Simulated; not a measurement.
**Lu_Ga (−1) in a 72-atom cell of GaN (P6_3mc)**

One charge state (−1) of a substitutional impurity in GaN (P6_3mc), run in a cell of 72 host atoms with 1 Ga taken out and 1 Lu put in.

Main program and level: unnamed code; plane-wave PAW DFT, r2SCAN; relaxation and single points of a defect supercell at fixed charge in a uniform background.

### Step 1. The starting structure

The cell holds 72 atoms: 35 Ga, 36 N and 1 Lu. Its edges and angles: a = 9.550 Å, b = 9.550 Å, c = 10.368 Å, α = 90.0°, β = 90.0°, γ = 120.0°. It derives from GaN (space group P6_3mc). Nearest the centre at fractional (0.444, 0.556, 0.500): Lu34 at 0.00 Å, N11 at 1.95 Å, N43 at 1.95 Å, N35 at 1.95 Å, N40 at 1.95 Å, Ga9 at 3.18 Å, Ga13 at 3.18 Å, Ga41 at 3.18 Å. The cell carries charge −1.

Structure file:

```xyz
72
Lattice="9.5498 0.0000 0.0000 -4.7749 8.2704 0.0000 0.0000 0.0000 10.3677" Properties=species:S:1:pos:R:3 pbc="T T T"
Ga    1.5916    0.9189    2.5873
Ga    0.0000    1.8379    5.1792
N     1.5916    0.9189    4.5405
N     0.0000    1.8379    1.9486
Ga    1.5916    0.9189    7.7711
Ga    0.0000    1.8379   10.3630
N     1.5916    0.9189    9.7243
N     0.0000    1.8379    7.1324
Ga    0.0000    3.6757    2.5873
Ga   -1.5916    4.5947    5.1792
N     0.0000    3.6757    4.5405
N    -1.5916    4.5947    1.9486
Ga    0.0000    3.6757    7.7711
Ga   -1.5916    4.5947   10.3630
N     0.0000    3.6757    9.7243
N    -1.5916    4.5947    7.1324
Ga   -1.5916    6.4325    2.5873
Ga   -3.1833    7.3515    5.1792
N    -1.5916    6.4325    4.5405
N    -3.1833    7.3515    1.9486
Ga   -1.5916    6.4325    7.7711
Ga   -3.1833    7.3515   10.3630
N    -1.5916    6.4325    9.7243
N    -3.1833    7.3515    7.1324
Ga    4.7749    0.9189    2.5873
Ga    3.1833    1.8379    5.1792
N     4.7749    0.9189    4.5405
N     3.1833    1.8379    1.9486
Ga    4.7749    0.9189    7.7711
Ga    3.1833    1.8379   10.3630
N     4.7749    0.9189    9.7243
N     3.1833    1.8379    7.1324
Ga    3.1833    3.6757    2.5873
Lu    1.5916    4.5947    5.1792
N     3.1833    3.6757    4.5405
N     1.5916    4.5947    1.9486
Ga    3.1833    3.6757    7.7711
Ga    1.5916    4.5947   10.3630
N     3.1833    3.6757    9.7243
N     1.5916    4.5947    7.1324
Ga    1.5916    6.4325    2.5873
Ga    0.0000    7.3515    5.1792
N     1.5916    6.4325    4.5405
N     0.0000    7.3515    1.9486
Ga    1.5916    6.4325    7.7711
Ga    0.0000    7.3515   10.3630
N     1.5916    6.4325    9.7243
N     0.0000    7.3515    7.1324
Ga    7.9582    0.9189    2.5873
Ga    6.3665    1.8379    5.1792
N     7.9582    0.9189    4.5405
N     6.3665    1.8379    1.9486
Ga    7.9582    0.9189    7.7711
Ga    6.3665    1.8379   10.3630
N     7.9582    0.9189    9.7243
N     6.3665    1.8379    7.1324
Ga    6.3665    3.6757    2.5873
Ga    4.7749    4.5947    5.1792
N     6.3665    3.6757    4.5405
N     4.7749    4.5947    1.9486
Ga    6.3665    3.6757    7.7711
Ga    4.7749    4.5947   10.3630
N     6.3665    3.6757    9.7243
N     4.7749    4.5947    7.1324
Ga    4.7749    6.4325    2.5873
Ga    3.1833    7.3515    5.1792
N     4.7749    6.4325    4.5405
N     3.1833    7.3515    1.9486
Ga    4.7749    6.4325    7.7711
Ga    3.1833    7.3515   10.3630
N     4.7749    6.4325    9.7243
N     3.1833    7.3515    7.1324
```

Screening for the image-charge correction: ε∞ = (5.83, 5.83, 6.02), ε0 = (10.10, 10.10, 11.19), computed on the host (DFPT, PBEsol, on the r2SCAN cell), and a cell off the functional's own equilibrium shifts the ionic part.

The cell's shortest repeat is 9.5 Å.

Spin is on, and the cell's moment is fixed at 1 μB.

### Step 2. Geometry, r2SCAN

Random displacements of about 0.05 Å break the site symmetry at the start, so that the relaxation can reach a distorted minimum if there is one. Forces are taken at one point at (¼, ¼, ¼). The cell holds 1 electron more than the neutral one, with a uniform background that keeps it neutral on the whole. The electron count is odd, so at least one spin is unpaired; this run locks the moment at 1 μB.

Contents of qm1_M1.relax/input.yaml:

```yaml
crystal:
  lattice:
    - [9.54981763, 0.0, 0.0]
    - [-4.77490882, 8.27038467, 0.0]
    - [0.0, 0.0, 10.36766323]
  atoms:
    - { symbol: Ga, position: [0.22222222, 0.11111111, 0.24955312] }
    - { symbol: Ga, position: [0.11111111, 0.22222222, 0.49955312] }
    - { symbol: "N", position: [0.22222222, 0.11111111, 0.43794688] }
    - { symbol: "N", position: [0.11111111, 0.22222222, 0.18794688] }
    - { symbol: Ga, position: [0.22222222, 0.11111111, 0.74955312] }
    - { symbol: Ga, position: [0.11111111, 0.22222222, 0.99955312] }
    - { symbol: "N", position: [0.22222222, 0.11111111, 0.93794688] }
    - { symbol: "N", position: [0.11111111, 0.22222222, 0.68794688] }
    - { symbol: Ga, position: [0.22222222, 0.44444444, 0.24955312] }
    - { symbol: Ga, position: [0.11111111, 0.55555556, 0.49955312] }
    - { symbol: "N", position: [0.22222222, 0.44444444, 0.43794688] }
    - { symbol: "N", position: [0.11111111, 0.55555556, 0.18794688] }
    - { symbol: Ga, position: [0.22222222, 0.44444444, 0.74955312] }
    - { symbol: Ga, position: [0.11111111, 0.55555556, 0.99955312] }
    - { symbol: "N", position: [0.22222222, 0.44444444, 0.93794688] }
    - { symbol: "N", position: [0.11111111, 0.55555556, 0.68794688] }
    - { symbol: Ga, position: [0.22222222, 0.77777778, 0.24955312] }
    - { symbol: Ga, position: [0.11111111, 0.88888889, 0.49955312] }
    - { symbol: "N", position: [0.22222222, 0.77777778, 0.43794688] }
    - { symbol: "N", position: [0.11111111, 0.88888889, 0.18794688] }
    - { symbol: Ga, position: [0.22222222, 0.77777778, 0.74955312] }
    - { symbol: Ga, position: [0.11111111, 0.88888889, 0.99955312] }
    - { symbol: "N", position: [0.22222222, 0.77777778, 0.93794688] }
    - { symbol: "N", position: [0.11111111, 0.88888889, 0.68794688] }
    - { symbol: Ga, position: [0.55555556, 0.11111111, 0.24955312] }
    - { symbol: Ga, position: [0.44444444, 0.22222222, 0.49955312] }
    - { symbol: "N", position: [0.55555556, 0.11111111, 0.43794688] }
    - { symbol: "N", position: [0.44444444, 0.22222222, 0.18794688] }
    - { symbol: Ga, position: [0.55555556, 0.11111111, 0.74955312] }
    - { symbol: Ga, position: [0.44444444, 0.22222222, 0.99955312] }
    - { symbol: "N", position: [0.55555556, 0.11111111, 0.93794688] }
    - { symbol: "N", position: [0.44444444, 0.22222222, 0.68794688] }
    - { symbol: Ga, position: [0.55555556, 0.44444444, 0.24955312] }
    - { symbol: Lu, position: [0.44444444, 0.55555556, 0.49955312] }
    - { symbol: "N", position: [0.55555556, 0.44444444, 0.43794688] }
    - { symbol: "N", position: [0.44444444, 0.55555556, 0.18794688] }
    - { symbol: Ga, position: [0.55555556, 0.44444444, 0.74955312] }
    - { symbol: Ga, position: [0.44444444, 0.55555556, 0.99955312] }
    - { symbol: "N", position: [0.55555556, 0.44444444, 0.93794688] }
    - { symbol: "N", position: [0.44444444, 0.55555556, 0.68794688] }
    - { symbol: Ga, position: [0.55555556, 0.77777778, 0.24955312] }
    - { symbol: Ga, position: [0.44444444, 0.88888889, 0.49955312] }
    - { symbol: "N", position: [0.55555556, 0.77777778, 0.43794688] }
    - { symbol: "N", position: [0.44444444, 0.88888889, 0.18794688] }
    - { symbol: Ga, position: [0.55555556, 0.77777778, 0.74955312] }
    - { symbol: Ga, position: [0.44444444, 0.88888889, 0.99955312] }
    - { symbol: "N", position: [0.55555556, 0.77777778, 0.93794688] }
    - { symbol: "N", position: [0.44444444, 0.88888889, 0.68794688] }
    - { symbol: Ga, position: [0.88888889, 0.11111111, 0.24955312] }
    - { symbol: Ga, position: [0.77777778, 0.22222222, 0.49955312] }
    - { symbol: "N", position: [0.88888889, 0.11111111, 0.43794688] }
    - { symbol: "N", position: [0.77777778, 0.22222222, 0.18794688] }
    - { symbol: Ga, position: [0.88888889, 0.11111111, 0.74955312] }
    - { symbol: Ga, position: [0.77777778, 0.22222222, 0.99955312] }
    - { symbol: "N", position: [0.88888889, 0.11111111, 0.93794688] }
    - { symbol: "N", position: [0.77777778, 0.22222222, 0.68794688] }
    - { symbol: Ga, position: [0.88888889, 0.44444444, 0.24955312] }
    - { symbol: Ga, position: [0.77777778, 0.55555556, 0.49955312] }
    - { symbol: "N", position: [0.88888889, 0.44444444, 0.43794688] }
    - { symbol: "N", position: [0.77777778, 0.55555556, 0.18794688] }
    - { symbol: Ga, position: [0.88888889, 0.44444444, 0.74955312] }
    - { symbol: Ga, position: [0.77777778, 0.55555556, 0.99955312] }
    - { symbol: "N", position: [0.88888889, 0.44444444, 0.93794688] }
    - { symbol: "N", position: [0.77777778, 0.55555556, 0.68794688] }
    - { symbol: Ga, position: [0.88888889, 0.77777778, 0.24955312] }
    - { symbol: Ga, position: [0.77777778, 0.88888889, 0.49955312] }
    - { symbol: "N", position: [0.88888889, 0.77777778, 0.43794688] }
    - { symbol: "N", position: [0.77777778, 0.88888889, 0.18794688] }
    - { symbol: Ga, position: [0.88888889, 0.77777778, 0.74955312] }
    - { symbol: Ga, position: [0.77777778, 0.88888889, 0.99955312] }
    - { symbol: "N", position: [0.88888889, 0.77777778, 0.93794688] }
    - { symbol: "N", position: [0.77777778, 0.88888889, 0.68794688] }
  host:
    repeats: [3, 3, 2]
    atoms:
      - { symbol: Ga, position: [0.66666667, 0.33333333, 0.49910624] }
      - { symbol: Ga, position: [0.33333333, 0.66666667, 0.99910624] }
      - { symbol: "N", position: [0.66666667, 0.33333333, 0.87589376] }
      - { symbol: "N", position: [0.33333333, 0.66666667, 0.37589376] }
total_charge: -1
basis:
  ecutwfc: 500
  xc_grid: 2
hamiltonian:
  xc: r2scan
  pseudopotentials: { kind: paw, paw: { folder: soft_1 } }
kpoints:
  mp_grid: { grid: [1, 1, 1], shift: [0.25, 0.25, 0.25] }
magnetization:
  spin_polarized: true
  initial_magnetization: 1
  spin_locking: { lock_magnetization: hard }
scf:
  occupations: { method: fixed }
  max_iter: 60
output:
  forces: true
  charged_corrections:
    epsilon: [5.83, 5.83, 6.02]
    static_epsilon: [10.1, 10.1, 11.19]
    defect_position: [0.444444, 0.555556, 0.499553]
relax:
  f_tol: 0.02
  max_steps: 80
  random_displacement: { amplitude: 0.05, seed: 1547 }
checkpoint:
  write: "../qm1_M1.relax.run"
  compress: false
  write_wavefunctions: true
  write_every: 100000
```

Launch:

```bash
$ dft run input.yaml --threads 4 --pin off --max-ram 15073MiB --backend cpu --events-out ev --progress --plain --runs-dir out
```

Numbers of over 12 decimals in the logs are rounded to 6 here.

Output:

```text
[... repeated set-up lines and file paths are left out, and long positions are rounded to six places ...]
Warning: This run holds its total moment fixed (magnetization.spin_locking.lock_magnetization: hard) and mixes its density by anderson or broyden (scf.mixing.algorithm, typed or taken by auto). [...]
Engine: dft, aarch64-unknown-linux-gnu
Pseudopotentials: kind: paw
Pseudopotential: Ga, paw, valence charge 13, recommended cutoff 500 eV (meta_gga), soft_1/Ga.paw
Pseudopotential: N, paw, valence charge 5, recommended cutoff 500 eV (meta_gga), soft_1/N.paw
Pseudopotential: Lu, paw, valence charge 25, recommended cutoff 500 eV (meta_gga), soft_1/Lu.paw
Functional definition: r2SCAN
  parameter k0 = 0.174
  parameter k1 = 0.065
  parameter a1 = 4.9479
  exchange = r2scan_x(k0 = k0, k1 = k1, a1 = a1)
  correlation = r2scan_c
Crystal: 72 atoms, lattice volume = 818.845 Å³
Basis set: ecut = 500 eV, 20899 PW (Γ), exchange–correlation on 144×144×160 points (8 copies of the dense FFT grid, shifted against one another)
Bands: 403, of which v1, the nominal top of the filled ones, is band 331 counted from 1 (330 counted from 0)
Symmetry: 1 space group operations
k-points: 1
Non-local potential: Ga, projectors of the file, l = 0: 2, l = 1: 2, l = 2: 3, l = 3: 1
Non-local potential: N, projectors of the file, l = 0: 2, l = 1: 2, l = 2: 1
Non-local potential: Lu, projectors of the file, l = 0: 3, l = 1: 2, l = 2: 2, l = 3: 3
PAW form: soft (Blöchl's): semilocal exchange-correlation on the pseudo side does not see the compensation charge
PAW frozen core: Ga, regenerated for the run's functional (the file was generated under x = pbe(κ = 0.804, μ = 0.219515), c = pbe(β = 0.066725))
PAW frozen core: N, regenerated for the run's functional (the file was generated under x = pbe(κ = 0.804, μ = 0.219515), c = pbe(β = 0.066725))
PAW frozen core: Lu, regenerated for the run's functional (the file was generated under x = pbe(κ = 0.804, μ = 0.219515), c = pbe(β = 0.066725))
PAW one-centre angular grid: Ga, 590 points (default); XC on 160 Gauss nodes
PAW one-centre angular grid: N, 302 points (default); XC on 160 Gauss nodes
PAW one-centre angular grid: Lu, 974 points (default); XC on 160 Gauss nodes
Initial density: superposition of atomic densities (chi_scale 0.1, normalization cell, long waves kept (reshape's long-wave potential 0.31 eV rms))
Starting moments: Σ|m| = 1 μB on 72 of 72 sites
Initial wavefunctions: pseudopotential atomic-orbital guess
Functional: x = r2scan, c = r2scan; τ floored in thin density (d = 2e-4 eV/Å³)
SCF iter   1: F=—  HF=-161312.907718 eV  |F-HF|=—  |Δ(HF+E_count)|=         —  Δρ=5.69e-2 (↑5.67e-2 ↓5.69e-2)  dr2=1.20e2  dr2_τ=2.84e0  dr2_m=1.54e-1  M=1.000 μB ∫|m|=1.050 μB  β_m=1.20  ethr=3.10e-3  ⟨swp⟩=5.0  Hψ=2818  notcnv=0  defer=128
preconditioner: auto → Resta (q_TF=auto, 2.633 Å⁻¹)  ε∞=4.6  [insulator: Δε(μ)=0.071 eV  Ē_g=17.384 eV  n_scr=242 (ndim 8)  ℏωp=33.2 eV  f_vac=0.000  ε∞_Penn≈4.6]
spin=Collinear: Resta preconditioning applied to the charge; magnetization (m = ρ↑ − ρ↓) channel mixes plain (no charge-response kernel on spin).
SCF iter   2: F=—  HF=-161294.360972 eV  |F-HF|=—  |Δ(HF+E_count)|=    1.85e1  Δρ=3.65e-2 (↑3.59e-2 ↓3.65e-2)  dr2=3.91e1  dr2_τ=1.62e-1  dr2_m=1.65e-1  M=1.000 μB ∫|m|=1.090 μB  β_m=1.20  ethr=3.10e-3  ⟨swp⟩=4.0  Hψ=1581  notcnv=0  defer=133  κ⁻¹=1.0e0(r=1)
SCF iter   3: F=—  HF=-161290.222045 eV  |F-HF|=—  |Δ(HF+E_count)|=    4.14e0  Δρ=1.83e-2 (↑1.83e-2 ↓1.74e-2)  dr2=6.67e0  dr2_τ=6.51e-2  dr2_m=2.05e-1  M=1.000 μB ∫|m|=1.283 μB  β_m=1.20  ethr=3.10e-3  ⟨swp⟩=4.5  Hψ=2581  notcnv=0  defer=134  κ⁻¹=1.2e-1(r=2)
SCF iter   4: F=—  HF=-161290.295063 eV  |F-HF|=—  |Δ(HF+E_count)|=   7.30e-2  Δρ=1.07e-2 (↑1.07e-2 ↓1.03e-2)  dr2=2.03e0  dr2_τ=1.98e-2  dr2_m=6.43e-3  M=1.000 μB ∫|m|=1.162 μB  β_m=1.20  ethr=1.01e-3  ⟨swp⟩=4.0  Hψ=1469  notcnv=0  defer=137  κ⁻¹=1.4e-2(r=3)
SCF iter   5: F=—  HF=-161290.283743 eV  |F-HF|=—  |Δ(HF+E_count)|=   1.13e-2  Δρ=4.12e-3 (↑3.71e-3 ↓4.12e-3)  dr2=3.54e-1  dr2_τ=5.91e-3  dr2_m=5.01e-3  M=1.000 μB ∫|m|=1.107 μB  β_m=1.20  ethr=3.07e-4  ⟨swp⟩=3.5  Hψ=2116  notcnv=0  defer=141  κ⁻¹=6.1e-3(r=4)
SCF iter   6: F=—  HF=-161290.343266 eV  |F-HF|=—  |Δ(HF+E_count)|=   5.95e-2  Δρ=2.21e-3 (↑2.21e-3 ↓2.14e-3)  dr2=1.33e-1  dr2_τ=1.11e-3  dr2_m=6.64e-4  M=1.000 μB ∫|m|=1.107 μB  β_m=1.20  ethr=5.35e-5  ⟨swp⟩=4.0  Hψ=1345  notcnv=0  defer=141  κ⁻¹=5.4e-4(r=5)
SCF iter   7: F=—  HF=-161290.360164 eV  |F-HF|=—  |Δ(HF+E_count)|=   1.69e-2  Δρ=1.28e-3 (↑1.28e-3 ↓1.24e-3)  dr2=4.26e-2  dr2_τ=4.67e-4  dr2_m=2.91e-4  M=1.000 μB ∫|m|=1.116 μB  β_m=1.20  ethr=2.02e-5  ⟨swp⟩=3.0  Hψ=1551  notcnv=0  defer=141  κ⁻¹=4.0e-4(r=6)
SCF iter   8: F=—  HF=-161290.367081 eV  |F-HF|=—  |Δ(HF+E_count)|=   6.92e-3  Δρ=5.41e-4 (↑5.29e-4 ↓5.41e-4)  dr2=4.79e-3  dr2_τ=4.59e-5  dr2_m=5.37e-5  M=1.000 μB ∫|m|=1.120 μB  β_m=1.20  ethr=6.44e-6  ⟨swp⟩=4.0  Hψ=2006  notcnv=0  defer=141  κ⁻¹=4.4e-5(r=7)
SCF iter   9: F=—  HF=-161290.368122 eV  |F-HF|=—  |Δ(HF+E_count)|=   1.04e-3  Δρ=2.51e-4 (↑2.51e-4 ↓2.43e-4)  dr2=1.69e-3  dr2_τ=1.55e-5  dr2_m=2.16e-6  M=1.000 μB ∫|m|=1.116 μB  β_m=1.20  ethr=7.25e-7  ⟨swp⟩=2.5  Hψ=1338  notcnv=0  defer=141  κ⁻¹=1.1e-5(r=8)
[...]
relax step   6: F+E_penalty+E_count = -161293.28977535 eV  Δ(F+E_penalty+E_count) = -2.713e-7 eV  max|allowed force component| = 1.603e-2 eV/Å  Δτ_max = 0.0000 Å  (4 SCF iters, accepted)
NSCF: frozen V_eff on 1 k-points
the band table was solved once a step of the walk had ended and its energy, with any forces and stress, was formed, with the checks that follow a solve (2997 applications of the Hamiltonian). They found nothing against the state; [...]
iter 1 solved again at ethr=5.93e-12 eV; its pass at ethr=3.10e-3 eV (dr2=3.92e-8 eV) is discarded
SCF iter   1: F=—  HF=-161293.289775 eV  |F-HF|=—  |Δ(HF+E_count)|=         —  Δρ=1.25e-6 (↑1.17e-6 ↓1.25e-6)  dr2=3.91e-8  dr2_τ=2.28e-10  dr2_m=6.00e-10  M=1.000 μB ∫|m|=1.112 μB  β_m=1.20  ethr=5.93e-12  ⟨swp⟩=3.0  Hψ=2893  notcnv=0
SCF iter   2: F=-161293.289775 eV  HF=-161293.289775 eV  |F-HF|=1.75e-10  |Δ(HF+E_count)|=   2.39e-9  Δρ=8.88e-7 (↑8.88e-7 ↓8.80e-7)  dr2=2.33e-8  dr2_τ=1.28e-10  dr2_m=2.58e-11  M=1.000 μB ∫|m|=1.112 μB  ethr=5.92e-12  ⟨swp⟩=4.0  Hψ=2143  notcnv=0
SCF 7 converged in 2 iterations: F = -161293.289775 eV  dr2 = 2.33e-8
NSCF: frozen V_eff on 1 k-points
the band table was solved once a step of the walk had ended and its energy, with any forces and stress, was formed, with the checks that follow a solve (2334 applications of the Hamiltonian). They found nothing against the state; [...]
SCF converged after 2 iterations
Stability not checked: this state was not tested for a lower state beside it, because the mixer in use, unlike msr1, does not test its closes by its own steps (another_mixer; see scf.mixing.algorithm and scf.lower_state_search)
Magnetization: 1.0000 μB (331.0000 up, 330.0000 down)
Absolute magnetization: 1.0737 μB (∫|ρ↑−ρ↓|, with the PAW one-centre terms)
Spin contamination: 0.0003 ħ² per cell (⟨S²⟩ above its minimum at these occupations)
Per-site moments (μB) at R_I (Å): [(0.00201328, 0.801083), (0.00217467, 0.791219), (0.017016, 0.803114), [... 69 left out ...]
Free energy (F): -161293.289775 eV
Harris-Foulkes:  -161293.289775 eV  (|F-HF|=1.75e-10)
Internal energy: -161293.289775 eV  (E = F + TS)
E sigma→0 (E₀):  -161293.289775 eV
Fermi energy:    13.568806 (↑ 13.568806, ↓ 9.453398) eV
--- Per-component energies (eV) ---
  E_band       = -383.687726
  E_kinetic    = 9006.584440
  E_local      = -56567.671396  (includes V_loc(G=0)·N_el)
  E_nonlocal   = -1146.641039
  E_hartree    = 34444.851078
  E_xc         = -4341.919546
  E_vxc        = -5302.523232  (∫ρ·V_xc dr)
  E_paw        = -82504.941755  (= ΣΔE_a)
  E_vpaw       = -15553.185345  (= ΣTr[D̂ρ^β])
  E_aug_tail   = 0.000832  (compensation charges beyond the density's cutoff)
  E_vtau       = 290.045256  (kinetic-family band-sum trace: ∫τ·v_τ [+ j·A + Jᵃ·Aᵃ] dr)
  E_ewald      = -60160.303874
  E_core_change = -23.248515  (= ΣΔE_core)
  E_smearing   = -0.000000  (= −TS)
  E_closure    = 0.000000  (closes the sum)
  E_deformation_potential = -18.445114  (in the stress; not in F)
  Σ components = -161293.289775   (vs F -161293.289775, Δ=0.00e0)
--- Forces (eV/Å), atoms counted from 1 ---
  atom   1  Ga    -0.00092828     0.00144523    -0.00215278
  atom   2  Ga     0.00112401    -0.00320580    -0.00162184
  [... 6 atoms left out ...]
  atom   9  Ga    -0.00003852    -0.00167101     0.00327697
  [... 1 atom left out ...]
  atom  11  N     -0.00028941    -0.00030744    -0.00478796
  [... 1 atom left out ...]
  atom  13  Ga    -0.00564643    -0.00315633     0.01129540
  [... 19 atoms left out ...]
  atom  33  Ga     0.00142510    -0.00040163     0.01375473
  atom  34  Lu     0.00426815    -0.00030657     0.00360249
  atom  35  N      0.00391261    -0.00155078     0.00008443
  [... 4 atoms left out ...]
  atom  40  N      0.00256569     0.00028040    -0.01598427
  atom  41  Ga     0.00121639    -0.00209756     0.00829334
  [... 1 atom left out ...]
  atom  43  N      0.00324731     0.00643976    -0.00155903
  [... 1 atom left out ...]
  atom  45  Ga     0.00131291     0.00512380     0.00643367
  [... 27 atoms left out ...]
  max |Σ_I F_I| component: 2.86e-3 eV/Å
--- Charged-cell corrections in eV (Makov–Payne, q = -1.000 e, ε = [10.100, 10.100, 11.190]) ---
  F (periodic)     = -161293.289775  (uncorrected; the corrections below are reported, never added to it)
  E_corr1          = +0.209877  (monopole, q²α_M/2ε̄L, of the cell on which ε is isotropic)
  F Makov-Payne    = -161293.079898  (F + E_corr1; no measured alignment; for a localised charge, not one spread in a band: unchecked)
  no potential alignment in this run, which stands beside a crystal: run the host's input off dft write-host-input, and read the two finished runs by dft place-levels (neither reads a slab, a wire or a sheet, whose cell leaves a vacuum)
--- Band table (eV) ---
  k-point 0 ↑: bands = ["-45.3171", "-15.6846", "-15.6778", "-15.6514", [... 395 left out ...] "18.8449", "18.8836", "18.9290", "19.1408"]
  k-point 0 ↓: bands = ["-45.3165", "-15.6834", "-15.6761", "-15.6503", [... 395 left out ...] "18.8831", "18.9251", "18.9713", "19.1770"]
--- Relaxed structure (6 steps of the walk, 6 accepted, 0 SCFs on fresh bases) ---
  F+E_penalty+E_count = -161293.28977535 eV   max|allowed force component| = 1.603e-2 eV/Å
  atoms:
    - { symbol: Ga, position: [0.222358, 0.111122, 0.249638] }
    - { symbol: Ga, position: [0.107321, 0.219798, 0.499565] }
    [... 6 atoms left out ...]
    - { symbol: Ga, position: [0.217631, 0.442410, 0.246385] }
    [... 1 atom left out ...]
    - { symbol: N, position: [0.202055, 0.435009, 0.431573] }
    [... 1 atom left out ...]
    - { symbol: Ga, position: [0.220469, 0.443765, 0.754384] }
    [... 19 atoms left out ...]
    - { symbol: Ga, position: [0.558391, 0.442155, 0.246265] }
    - { symbol: Lu, position: [0.444656, 0.555218, 0.497574] }
    - { symbol: N, position: [0.566272, 0.434518, 0.431835] }
    [... 4 atoms left out ...]
    - { symbol: N, position: [0.444723, 0.555777, 0.703967] }
    - { symbol: Ga, position: [0.558056, 0.782703, 0.246404] }
    [... 1 atom left out ...]
    - { symbol: N, position: [0.565510, 0.798258, 0.431655] }
    [... 1 atom left out ...]
    - { symbol: Ga, position: [0.556693, 0.780005, 0.754382] }
    [... 27 atoms left out ...]
```

It took 9.8 min on 4 threads of Arm Neoverse V1, shared host; peak memory 5 GiB; 39 min of CPU time.

(Continued in part 2 of 2.)

[Logs are printed without paths, hosts, clocks, repeated set-up lines and the standing remarks that a program may print on its own settings, such as how far it seeks lower states.]

[Hosts, paths, dates, database ids (printed as entryN), source tags and the programs' standing remarks are cut or masked in the printed files.]

[A defect's name tells the site on which it was built; relaxed atoms can leave that site.]

[For some hosts the program warned that the k-mesh of the response run may be too coarse for force constants and the static dielectric constant; such warnings are not shown here.]
